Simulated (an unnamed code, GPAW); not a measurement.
# Accuracy in the optics of RbZnCl3 (model structure), part 2 of 2

Aim: to see which settings the spectrum of RbZnCl3 (model structure) depends on. The structure is a model built here, which may or may not match a known phase. It was built so: All F replaced by Cl and K replaced by Rb in the Pm-3m structure of KZnF3. The cell is first relaxed with the unnamed code.

GPAW 26.7.0; DFT, PBE, plane-wave PAW (GPAW data sets), scalar-relativistic, RPA, optical limit.

So far, electronic dielectric constant ε∞, mean over x, y and z (by symmetry where fewer were run): step 5 (dielectric function, RPA) 3.40.

## 8. Broadening, 0.3 eV

The broadening is typed; it stands in for lifetimes and for the finite mesh, and it sets peak heights.

df.py

```python
from gpaw.response.df import DielectricFunction

df = DielectricFunction('full.gpw', frequencies={'type': 'nonlinear', 'domega0': 0.03, 'omega2': 8},
                        ecut=50,
                        eta=0.3,
                        nbands=62,
                        txt='df.txt')
for direction in ['x']:
    df.get_dielectric_function(xc='RPA', direction=direction, filename=f'df_{direction}.csv')
```

On the command line:

```console
OMP_NUM_THREADS=1 python df.py
```

Numbers of over 12 decimals in the logs are rounded to 6 here.

Log:

```text
Using integrator: PointIntegrator
NonLinearFrequencyDescriptor(from 0.000 to 50.622 eV, 467 points)
Nonperiodic BCs:  [False False False]
Using integrator: PointIntegrator
NonLinearFrequencyDescriptor(from 0.000 to 50.622 eV, 467 points)
Nonperiodic BCs:  [False False False]

Calculating chi0 body with:
    Ground state adapter containing:
    Number of spins: 1
    Number of kpoints: 216
    Number of irreducible kpoints: 20
    Number of completely occupied states: 21
    Number of partially occupied states: 21

    Linear response parametrization:
    q_c: [0.0, 0.0, 0.0]
[...]
Calculating chi0 optical extensions with:
    Ground state adapter containing:
    Number of spins: 1
    Number of kpoints: 216
    Number of irreducible kpoints: 20
    Number of completely occupied states: 21
    Number of partially occupied states: 21

    Linear response parametrization:
    Number of frequency points: 467
    Planewave cutoff: 50.0
    Number of bands: 62
    Number of planewaves: 93
    Broadening (eta): 0.3
Integrating chi0 head and wings.

Symmetries of q_c:
    Direct symmetries (Uq -> q): 48
    Indirect symmetries (TUq -> q): 0
In total 48 allowed symmetries.

20 groups of equivalent kpoints. 90.740741% reduction.

Integral kind: spectral function wings
```

Read-outs, printed or worked out from the files:

* electronic dielectric constant ε∞, mean over x, y and z (by symmetry where fewer were run): 3.389
* main peak of Im epsilon, first axis: 8.637 eV

The Im ε has structure finer than the step of the table below, so its rows give means over 0.5 eV, whole bins alone (the curve runs from 0 to 19.9 eV). Peaks (eV: height): base run 5.56: 2.44, 6.55: 2.62, 7.15: 3.27, 7.85: 2.97, 8.64: 3.08, 10.10: 2.72, 12.34: 2.32; broadening, 0.3 eV 8.64: 2.70.

The runs together. The Im ε by photon energy; means over each step:

```csv
photon energy (eV),base run,"broadening, 0.3 eV"
0.5,0.00954,0.0279
1.0,0.0254,0.0713
1.5,0.139,0.198
2.0,0.316,0.356
2.5,0.638,0.625
3.0,1.07,0.851
3.5,0.406,0.660
4.0,1.02,0.988
4.5,1.26,1.31
5.0,1.96,1.73
5.5,2.02,1.90
6.0,1.85,1.89
6.5,2.18,2.07
7.0,2.46,2.26
7.5,2.09,2.25
8.0,2.62,2.49
8.5,2.89,2.66
9.0,2.82,2.67
9.5,2.58,2.50
10.0,2.53,2.35
10.5,1.97,2.03
11.0,1.81,1.83
11.5,1.67,1.75
12.0,2.03,1.93
12.5,2.14,1.96
13.0,1.68,1.67
13.5,1.41,1.42
14.0,1.17,1.23
14.5,1.15,1.15
15.0,1.05,1.11
15.5,1.22,1.16
16.0,1.02,1.06
16.5,1.03,1.02
17.0,0.951,0.984
17.5,1.03,1.01
18.0,1.00,1.01
18.5,1.05,1.03
19.0,1.13,1.06
19.5,0.976,0.968
```

ε∞ goes from 3.40 to 3.39 and the main peak, at 7.14 eV before, now lies at 8.64 eV (another peak of like height takes the lead).

## 9. Coarser mesh, 4×4×4

The spectrum is a sum over the zone, so the mesh is the first thing to converge.

This step: DFT, PBE, plane-wave PAW (GPAW data sets), scalar-relativistic, bands at fixed density (GPAW 26.7.0).

nscf.py

```python
from ase.dft.bandgap import bandgap
from gpaw import GPAW, FermiDirac

calc = GPAW('gs.gpw').fixed_density(kpts={'size': (4, 4, 4), 'gamma': True}, nbands=68, convergence={'bands': 62},
                                    occupations=FermiDirac(0.001), txt='nscf.txt')
print('gap (eV)', bandgap(calc, output=None)[0])
print('direct gap (eV)', bandgap(calc, direct=True, output=None)[0])
print('top band over the Fermi level (eV)', min(calc.get_eigenvalues(kpt=k)[61] for k in range(len(calc.get_ibz_k_points()))) - calc.get_fermi_level())
calc.write('full.gpw', mode='all')
```

On the command line:

```console
OMP_NUM_THREADS=1 python nscf.py
```

Log:

```text
Diagonalizing LCAO Hamiltonian
Converting LCAO to pw mode
convergence criteria:
- Maximum integral of absolute [eigenst]ate change: 4e-08 eV^2 / valence electron
maximum number of iterations: 150

SCF iterations
|iter     |      energy | eigst |  dens |
|iter:   1||             | +3.71 |       |
|iter:   2||             | +2.49 |       |
|iter:   3||             | +1.59 |       |
[...]
|iter:  31||             | -6.93 |       |
|iter:  32||             | -7.19 |       |
|iter:  33||             | -7.52c|       |
SCF steps: 33
  __  _  _
 | _ |_)|_||  |
 |__||  | ||/\| - 26.7.0

Versions:
  Python: 3.12.14
  ASE:    3.29.0
  Numpy:  2.5.5
  Scipy:  1.18.1
  Libxc:  7.0.0

Input parameters:
  mode=PW(ecut=500.0),
  convergence={'bands': 62},
  gpts=array([27, 27, 27]),
  kpts=MonkhorstPack(size=(4, 4, 4), gamma=True),
  maxiter=150,
  nbands=68,
  occupations=Occupations(name='fermi-dirac', width=0.001, fixmagmom=False),
  parallel={},
  xc=XC(name='PBE')

--- standard output ---
gap (eV) 1.394496
direct gap (eV) 1.810238
top band over the Fermi level (eV) 23.283883
```

Against step 4 (now k-mesh 4×4×4), the gap on the k-mesh stays at 1.39 eV.

## 10. Dielectric function on the coarser mesh, 4×4×4

This step: DFT, PBE, plane-wave PAW (GPAW data sets), scalar-relativistic, RPA, optical limit (GPAW 26.7.0).

df.py: that of step 8 with these lines changed.

```diff
@@ -4,3 +4,3 @@
                         ecut=50,
-                        eta=0.3,
+                        eta=0.1,
                         nbands=62,
```

On the command line:

```console
OMP_NUM_THREADS=1 python df.py
```

Log:

```text
Using integrator: PointIntegrator
NonLinearFrequencyDescriptor(from 0.000 to 50.622 eV, 467 points)
Nonperiodic BCs:  [False False False]
Using integrator: PointIntegrator
NonLinearFrequencyDescriptor(from 0.000 to 50.622 eV, 467 points)
Nonperiodic BCs:  [False False False]

Calculating chi0 body with:
    Ground state adapter containing:
    Number of spins: 1
    Number of kpoints: 64
    Number of irreducible kpoints: 10
    Number of completely occupied states: 21
    Number of partially occupied states: 21

    Linear response parametrization:
    q_c: [0.0, 0.0, 0.0]
[...]
Calculating chi0 optical extensions with:
    Ground state adapter containing:
    Number of spins: 1
    Number of kpoints: 64
    Number of irreducible kpoints: 10
    Number of completely occupied states: 21
    Number of partially occupied states: 21

    Linear response parametrization:
    Number of frequency points: 467
    Planewave cutoff: 50.0
    Number of bands: 62
    Number of planewaves: 93
    Broadening (eta): 0.1
Integrating chi0 head and wings.

Symmetries of q_c:
    Direct symmetries (Uq -> q): 48
    Indirect symmetries (TUq -> q): 0
In total 48 allowed symmetries.

10 groups of equivalent kpoints. 84.375% reduction.

Integral kind: spectral function wings
```

This step gave:

* electronic dielectric constant ε∞, mean over x, y and z (by symmetry where fewer were run): 3.483

The sum runs over mesh points 0.31 Å⁻¹ apart with no interpolation, so peaks are partly noise of the mesh, and static values can be far off.

The Im ε has structure finer than the step of the table below, so its rows give means over 1 eV, whole bins alone (the curve runs from 0 to 19.9 eV). Peaks (eV: height): base run 5.6: 2.44, 6.5: 2.62, 7.2: 3.27, 7.8: 2.97, 8.6: 3.08, 10.1: 2.72, 12.3: 2.32; dielectric function on the coarser mesh, 4×4×4 4.2: 2.68, 5.7: 3.37, 6.9: 3.22, 7.4: 3.40, 7.8: 3.00, 8.6: 3.99, 9.5: 3.26.

The runs together. Im ε against photon energy; means over each step:

```csv
photon energy (eV),base run,"dielectric function on the coarser mesh, 4×4×4"
1,0.0305,0.0584
2,0.339,0.596
3,0.861,0.526
4,0.907,1.52
5,1.73,1.26
6,1.98,2.01
7,2.31,2.50
8,2.58,2.51
9,2.82,2.67
10,2.39,2.49
11,1.79,1.82
12,2.00,1.90
13,1.73,1.98
14,1.21,1.02
15,1.11,1.16
16,1.08,1.09
17,0.980,0.987
18,1.03,0.994
19,1.09,1.06
```

ε∞ goes from 3.40 to 3.48.

## 11. Result

Results by setting:

```csv
no.,run,"electronic dielectric constant ε∞, mean over x, y and z (by symmetry where fewer were run)"
1,"dielectric function, RPA",3.396
2,fewer bands,3.238
3,tetrahedron sum,3.416
4,"broadening, 0.3 eV",3.389
5,"dielectric function on the coarser mesh, 4×4×4 (k not converged)",3.483
```

## 12. Summary of results

```json
{"electronic dielectric constant ε∞, mean over x, y and z (by symmetry where fewer were run) (RPA)": "3.40", "main peak of Im epsilon, first axis": "7.14 eV"}
```

In words: ε∞ moves most in “fewer bands” (-5 %) and “dielectric function on the coarser mesh, 4×4×4” (+3 %). It changes by under 1 % in “tetrahedron sum” and “broadening, 0.3 eV”. On the mesh the gap is 1.39 eV and the least direct gap 1.81 eV, so on this mesh the band edges lie at different points. Across the runs of step 11 the electronic dielectric constant ε∞, mean over x, y and z (by symmetry where fewer were run) runs from 3.24 (fewer bands) to 3.48 (dielectric function on the coarser mesh, 4×4×4 (k not converged)). Excitons and phonon-assisted transitions are missing; PBE gaps are as a rule too small, which pulls the onset down and ε∞ up. The sum runs over mesh points, so small or evenly spaced maxima can still be ripples of the mesh. In this version of GPAW the matrix elements of the optical limit are incomplete, which can lower ε − 1 by up to a tenth where first-row anions or d states rule, and shift it by more in d metals.

[Machine, clock and banner lines and Python warnings are left out of the logs.]

[Logs are printed without paths, hosts, clocks, repeated set-up lines and the standing remarks that a program may print on its own settings, such as how far it seeks lower states.]

[Hosts, paths, dates, database ids (printed as entryN), source tags and the programs' standing remarks are cut or masked in the printed files.]
